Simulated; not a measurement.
# From LDA to G0W0: LaNbO4 (C2/c), part 2 of 2

Aim: the quasiparticle gap of LaNbO4 (C2/c), starting from LDA.

LDA, then G0W0 on it, plane waves, PAW. Known limits of the many-body steps: finite bands, screening cutoff and k mesh; no spin-orbit coupling in G0W0.

So far. Step 2 (Bands along the symmetry lines): Over mesh and path the gap is 3.660 eV, from k = Γ to k = (-0.500, 0.500, 0.000). The least direct gap found is 3.820 eV, at k = (-0.500, 0.500, 0.000). Step 3 (G0W0 on the 4×4×4 mesh): Over all 24 irreducible mesh points the G0W0 gap is 5.364 eV, from k = Γ to k = (-0.500, -0.500, 0.000). The LDA gap of this run on the mesh is 3.660 eV. The two states that bound the G0W0 gap lie that far apart at the start, so the correction of the gap is 5.364 − 3.660 = +1.704 eV.

In doubt: masses and optical values from hybrid runs of this build are listed as unsure (in some of the runs), which bears on the screening that GW takes from such a start.

## Step 4: Spin-orbit coupling in LDA

This run has two-component orbitals with spin-orbit coupling.

This step: DFT, LDA with spin-orbit coupling, plane waves, PAW.

input.yaml

```yaml
crystal:
  lattice:
    - [3.6708003299, -5.7595, 0.0]
    - [3.6708003299, 5.7595, 0.0]
    - [-3.4059400324, 0.0, 3.931042379]
  atoms:
    - { symbol: La, position: [0.6299844719, 0.3700155281, 0.25] }
    - { symbol: La, position: [0.3700155281, 0.6299844719, 0.75] }
    - { symbol: Nb, position: [0.1021045416, 0.8978954584, 0.25] }
    - { symbol: Nb, position: [0.8978954584, 0.1021045416, 0.75] }
    - { symbol: O, position: [0.0552478889, 0.6492337013, 0.3415243402] }
    - { symbol: O, position: [0.3507662987, 0.9447521111, 0.1584756598] }
    - { symbol: O, position: [0.9447521111, 0.3507662987, 0.6584756598] }
    - { symbol: O, position: [0.6492337013, 0.0552478889, 0.8415243402] }
    - { symbol: O, position: [0.7953590848, 0.7316029856, 0.8130016407] }
    - { symbol: O, position: [0.2683970144, 0.2046409152, 0.6869983593] }
    - { symbol: O, position: [0.2046409152, 0.2683970144, 0.1869983593] }
    - { symbol: O, position: [0.7316029856, 0.7953590848, 0.3130016407] }
kpoints:
  mp_grid: { grid: [6, 6, 6] }
  band_path:
    path:
      - [0.0, 0.0, 0.0]
      - [0.0, 0.0, 0.5]
      - [-0.33158348, 0.33158348, 0.5]
      - [-0.66841652, -0.33158348, 0.5]
      - [-0.5, -0.5, 0.5]
      - [-0.5, 0.5, 0.0]
      - [-0.5, 0.0, 0.5]
      - [-0.5, 0.0, 0.0]
    npoints: 1
hamiltonian:
  xc: lda
scf:
  occupations: { method: fixed }
  n_extra_bands: 16
magnetization:
  noncollinear: true
  spin_orbit: true
output:
  eigenvalues: true
```

Command:

```console
$ dft run input.yaml --threads 24 --pin off --max-ram 82944MiB --backend cuda --events-out ev --progress --plain --runs-dir out --devices 1 --max-vram 78GiB
```

Numbers of over 12 decimals in the logs are rounded to 6 here.

The program printed:

```text
[...]
GPUs: using 1 of 1 available (devices: 1).
[...]
non-collinear run that drives no moment, with spin-orbit: no starting moment large enough to seed its density (crystal.atoms[].spin), no starting occupations that ask for one, no magnetisation constraint and no magnetic field, so the semilocal B_xc is pinned to zero
concurrent solve slots: 23 of 24 are kept, ahead of what memory takes: no pass of the eigensolver takes more rounds on 23
[...]
Crystal: 12 atoms, lattice volume = 166.220 Å³
Basis set: ecut = 420 eV, 3257 PW (Γ)
Bands: 112, of which v1, the nominal top of the filled ones, is band 96 counted from 1 (95 counted from 0)
Symmetry: 4 space group operations + 4 with time reversal
[...]
k-points: 68 of 216
Projection manifold: j_resolved (fully-relativistic pseudo-atomic orbitals)
[...]
SCF iter   1: F=—  HF=-25514.340749 eV  |F-HF|=—  |Δ(HF+E_count)|=         —  Δρ=6.97e-2  dr2=1.76e1  dr2_m=0.00e0 (ungated)  ethr=3.10e-3  |M|=0.00e0 ∫|m|=0.00e0 μB  |m|>n=0.0e0 m-floor=0.0e0 τ_xc=0.0e0  β_m=0.30  ⟨swp⟩=3.1  Hψ=16537  notcnv=0  defer=272
[...]
spin=Noncollinear: Resta preconditioning applied to the charge; magnetization (m_x, m_y, m_z) channels mix plain (no charge-response kernel on spin).
SCF iter   2: F=—  HF=-25511.653760 eV  |F-HF|=—  |Δ(HF+E_count)|=    2.69e0  Δρ=4.60e-2  dr2=6.59e0  dr2_m=0.00e0 (ungated)  ethr=3.10e-3  |M|=0.00e0 ∫|m|=0.00e0 μB  |m|>n=0.0e0 m-floor=0.0e0 τ_xc=0.0e0  β_m=0.51  ⟨swp⟩=3.2  Hψ=7048  notcnv=0  defer=356
[...]
SCF iter   4: F=—  HF=-25510.037310 eV  |F-HF|=—  |Δ(HF+E_count)|=   9.64e-2  Δρ=3.82e-3  dr2=3.58e-2  dr2_m=0.00e0 (ungated)  ethr=3.94e-4  |M|=0.00e0 ∫|m|=0.00e0 μB  |m|>n=0.0e0 m-floor=0.0e0 τ_xc=0.0e0  β_m=0.79  ⟨swp⟩=5.9  Hψ=7452  notcnv=0  defer=822
[...]
SCF 1 converged in 11 iterations: F = -25510.032535 eV  dr2 = 1.23e-8
[...]
SCF converged after 11 iterations
[...]
E_vxc        = -1466.319524  (∫ρ·V_xc dr)
  E_paw        = -17604.584081  (= ΣΔE_a)
  E_vpaw       = -649.261094  (= ΣTr[D̂ρ^β])
  E_aug_tail   = 0.019925  (compensation charges beyond the density's cutoff)
  E_ewald      = -6523.000373
  E_core_change = 2.278426  (= ΣΔE_core)
  E_smearing   = -0.000000  (= −TS)
  E_closure    = 0.000000  (closes the sum)
  Σ components = -25510.032535   (vs F -25510.032535, Δ=0.00e0)
--- Band table (eV; the first three rows and the last of 68) ---
[...]
```

Elapsed: 4 s, on 1 × NVIDIA GB200 (shared by 2 runs) with 24 threads of Arm Neoverse V2, shared host; peak memory 1.4 GiB.

This step gave:

| Quantity | Value |
| --- | --- |
| gap | 3.660 eV |
| valence top at | Γ |
| conduction bottom at | Y |
| least direct gap | 3.818 eV |

Over mesh and listed points the gap is 3.660 eV, from k = Γ to k = (-0.500, 0.500, 0.000). The least direct gap found is 3.818 eV, at k = (-0.500, 0.500, 0.000). LDA+SOC against LDA: 3.660 − 3.660 = +0.000 eV, with the same mesh, set of files (read in its fully relativistic form for the spin-orbit run) and cutoff, and both edges at the same k points. The spin-orbit run sees mesh and listed points alone, so its gap is an upper bound: the coupling can move an edge off these points, and the change over the zone, its sign included where it is small, is not known.

## Step 5: The runs together

Each gap is the least one over the points named; times are wall times on shared hosts, not benchmarks. A G0W0 time includes the run's own self-consistent start. Runs with listed points see these and the mesh alone, so an edge that moves elsewhere is missed. Rows marked * are further runs, not shown as steps, whose inputs differ from the G0W0 step on the same start in the columns given; solver thresholds can differ too. Symmetry makes (-0.500, 0.500, 0.000) and (-0.500, -0.500, 0.000) one point.

```tsv
level	mesh	files, cutoff	bands summed, screening	points	gap (eV)	valence top	conduction bottom	least direct gap (eV)	time
LDA	6×6×6	soft_2 PAW, 420 eV	-	mesh and path	3.660	Γ	(-0.500, 0.500, 0.000)	3.820	1.8 s
LDA+SOC	6×6×6	soft_2 PAW, 420 eV	-	mesh and listed points	3.660	Γ	(-0.500, 0.500, 0.000)	3.818	4 s
G0W0@LDA*	4×4×4	soft_2 PAW, 420 eV	173, 48 eV	all 24 irreducible mesh points	5.530	Γ	(-0.500, -0.500, 0.000)	5.673	11 s
G0W0@LDA*	4×4×4	soft_2 PAW, 420 eV	403, 96 eV	all 24 irreducible mesh points	5.310	Γ	(-0.500, -0.500, 0.000)	5.456	21 s
G0W0@LDA	4×4×4	soft_2 PAW, 420 eV	811, 160 eV	all 24 irreducible mesh points	5.364	Γ	(-0.500, -0.500, 0.000)	5.509	61 s
G0W0@LDA*	2×2×2	soft_2 PAW, 420 eV	403, 96 eV	all 6 irreducible mesh points	5.311	Γ	(-0.500, -0.500, 0.000)	5.462	2.8 s
G0W0@LDA*	4×4×4	soft_2 PAW, 420 eV	403, 96 eV, plasmon pole	all 24 irreducible mesh points	5.331	Γ	(-0.500, -0.500, 0.000)	5.478	33 s
```

Computed less measured, in eV, for the reports listed at the start; nothing is added to the computed values:

```tsv
row	computed (eV)	4.35 eV (2023)
LDA, gap	3.660	−0.690
LDA+SOC, gap	3.660	−0.690
G0W0@LDA, gap	5.364	+1.014
G0W0@LDA, least direct gap	5.509	+1.159
```

## Step 6: Outcome

```json
{"LDA gap over mesh and path": "3.660 eV, from k = Γ to k = (-0.500, 0.500, 0.000)", "G0W0@LDA gap over all 24 irreducible mesh points": "5.364 eV, from k = Γ to k = (-0.500, -0.500, 0.000)", "LDA+SOC gap over mesh and listed points": "3.660 eV", "GW settings": "4×4×4 mesh, 763 empty bands, screening to 160 eV", "known limits": "finite bands, screening cutoff and k mesh; no spin-orbit coupling in G0W0"}
```

In words: Over all 24 irreducible mesh points the G0W0 gap is 5.364 eV, from k = Γ to k = (-0.500, -0.500, 0.000). The LDA gap of this run on the mesh is 3.660 eV. The two states that bound the G0W0 gap lie that far apart at the start, so the correction of the gap is 5.364 − 3.660 = +1.704 eV. The valence state moves by 8.142 − 8.625 = −0.483 eV and the conduction state by 13.506 − 12.285 = +1.221 eV, on the run's own scale; with 173 bands the edge states move by +0.018 and +1.888 eV, so the split between the edges depends on the bands and cutoff. Both edges that LDA shows over mesh and path lie at k points where levels were corrected. Levels at other points were not corrected, so a lower G0W0 gap elsewhere in the zone is not ruled out. From 173 bands and 48 eV to 811 bands and 160 eV the gap moves by 5.364 − 5.530 = −0.166 eV (rung by rung 5.530, 5.310, 5.364 eV); bands and screening cutoff rise together, so their parts are not told apart. The gap turns back along the series (5.530, 5.310, 5.364 eV), so no line is drawn and the limit is not known. With the 2×2×2 mesh in place of the 4×4×4 mesh and all else as in the G0W0@LDA row with 403 bands, the gap differs by 5.311 − 5.310 = +0.001 eV, and that of the start by 3.657 − 3.660 = −0.003 eV. With the plasmon pole model in place of the contour deformation model and all else as in the G0W0@LDA row with 403 bands, the gap differs by 5.331 − 5.310 = +0.021 eV. G0W0 on other starts in this series, not shown as steps and not all at these settings: 5.745 eV on HSE06 (4×4×4, soft_2 PAW, 403 bands, 96 eV) and 5.968 eV on PBE0 (4×4×4, soft_2 PAW, 403 bands, 96 eV). LDA+SOC against LDA: 3.660 − 3.660 = +0.000 eV, with the same mesh, set of files (read in its fully relativistic form for the spin-orbit run) and cutoff, and both edges at the same k points. The spin-orbit run sees mesh and listed points alone, so its gap is an upper bound: the coupling can move an edge off these points, and the change over the zone, its sign included where it is small, is not known. What spin-orbit coupling does to the G0W0 levels was not computed, so no sum with the G0W0 gap is formed. Against experiment, G0W0@LDA at 5.364 eV lies +1.014 eV from 4.35 eV (2023). The differences hold parts that these runs do not separate: finite bands, cutoffs and mesh, points of the zone that were not corrected, the start of G0W0, spin-orbit coupling missing from it, static nuclei, no electron-hole attraction, and what each experiment reads as the gap. How much each gives is not known from the steps shown. For the G0W0 step: the program marks 1 of the 192 corrected levels as in doubt (energies apart), neither edge state among them. The G0W0 runs are scalar-relativistic. The cell holds La; where the f levels lie against the gap was not analysed here. G0W0@LDA runs of this series with other atomic data on the same mesh, not shown as steps, give 5.306 eV (hard PAW, 930 eV, 403 bands, screening to 96 eV; the table's row with the same empty bands and screening cutoff has 5.310 eV); where bands and cutoffs differ too, the part of the files is not isolated.

[Paths, hosts, dates, memory and timing lines, banners, echoed tables and standing remarks are left out of the program output.]

[Logs are printed without paths, hosts, clocks, repeated set-up lines and the standing remarks that a program may print on its own settings, such as how far it seeks lower states.]

[Runs of the session that timed out or met a known fault of the program may be left out.]

[Cells called generated may have been cut or substituted from an entry of the Crystallography Open Database or the Materials Project.]

[Hosts, paths, dates, database ids (printed as entryN), source tags and the programs' standing remarks are cut or masked in the printed files.]

[Where an RPA ε∞ is given, it is that of the G0W0 mesh and is not shown converged in it. Names of k-points follow the symmetry that the program found, which can be lower than the space group named. Band edges on a path are those of the sampled points; other points can move an edge, and change direct to indirect where valleys lie close.]

[Hybrid gaps are those of their k-mesh and are not shown converged in it.]
